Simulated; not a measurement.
## NbC (Niobocarbide, Fm-3m): energy less the reference against strain, fitted and tested on a withheld row

System: NbC (Niobocarbide, Fm-3m), 1 C and 1 Nb in the cell. From the study “NbC (Niobocarbide, Fm-3m): modes against uniaxial strain along [110]”.

Method: DFT LDA, scalar-relativistic, plane waves, PAW; PAW set soft_1. Settings shared by all rows: cutoff 420 eV. The runs are without spin polarisation, although the cell has an odd electron count. The PAW files were made for PBE; the program adapts parts of them to the functional of the run, but their partial waves stay those of PBE, an approximation that was not tested in this session. Only the zone centre was solved, so an instability at another wavevector cannot show here.

Stress is positive in compression; energies are extrapolated to zero smearing, and E0 is that at rest; the edges not held and the atoms are relaxed in each cell; all runs use 16×16×16 k points and Methfessel-Paxton smearing of 0.2 eV.

Computed values, one withheld:

| strain (%) | energy less the reference (meV/atom) |
| --- | --- |
| -4 | ? |
| -3 | 16.09 |
| -2 | 7.05 |
| -1 | 1.74 |
| 0 | 0.00 |
| 1 | 1.69 |
| 2 | 6.71 |
| 3 | 14.90 |
| 4 | 25.98 |

Fit the rows given and predict the energy less the reference at strain = -4 %.

**Law.** Counted from rest, the energy starts with the square of the strain, and a cubic term holds the first anharmonic part. In symbols, E = c2 x² + c3 x³, x in %, with energy less the reference in meV/atom.

**Fit.** Least squares on 7 rows gives c2 = 1.7187 and c3 = -0.023253.

| strain (%) | computed | fit | computed − fit |
| --- | --- | --- | --- |
| -3 | 16.09 | 16.096 | -0.006 |
| -2 | 7.05 | 7.061 | -0.011 |
| -1 | 1.74 | 1.742 | -0.002 |
| 1 | 1.69 | 1.695 | -0.005 |
| 2 | 6.71 | 6.689 | 0.021 |
| 3 | 14.90 | 14.840 | 0.060 |
| 4 | 25.98 | 26.011 | -0.031 |

The cubic term is negative, so stretching costs less than compression of the same size.

**Prediction.** At strain = -4 % the law predicts 28.987 meV/atom. The computed value is 29.02 meV/atom, 0.033 above the prediction. The row lies beyond the fitted rows, so this is an extrapolation. The miss is about equal to the rms residual of the fit, 0.027.

Measured cost of this study's runs, whether or not they are used above (LDA, NbC, 2 atoms, cutoff 420 eV), all on 4 threads of Arm Neoverse V1, shared host:

| run | k-mesh | runs | wall time |
| --- | --- | --- | --- |
| cell relaxation | 8×8×8 | 1 | 1.3 s |
| cell relaxation | 16×16×16 | 10 | 2.9 to 26 s each |
| DFPT phonons | 16×16×16 | 9 | 9 to 40 s each |

[Hosts, paths, dates, database ids (printed as entryN), source tags and the programs' standing remarks are cut or masked in the printed files.]
